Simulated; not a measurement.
# Calculated records

```xyz
1
Lattice="0.000 2.961 2.961 2.961 0.000 2.961 2.961 2.961 0.000" Properties=species:S:1:pos:R:3 pbc="T T T" subject="The energy per atom of Sr (fcc)" method="plane-wave PAW DFT, PBEsol; relaxation of a reference phase for chemical potentials; PAW set soft_1" program="unnamed code" settings="cutoff 420 eV, 11×11×11 k-mesh, smearing width 0.05 eV, PAW set soft 1" cost="1 run, 1.1 s in all on 8 threads of AMD EPYC 7B13 (Zen 3), shared host (the runs of this entry)" volume_per_atom_start_and_end="56.32 and 51.93 Å³" cell_vectors_at_the_end_lengths="4.188, 4.188, 4.188 Å"
Sr    0.000    0.000    0.000
```

[Logs are printed without paths, hosts, clocks, repeated set-up lines and the standing remarks that a program may print on its own settings, such as how far it seeks lower states.]

[Hosts, paths, dates, database ids (printed as entryN), source tags and the programs' standing remarks are cut or masked in the printed files.]
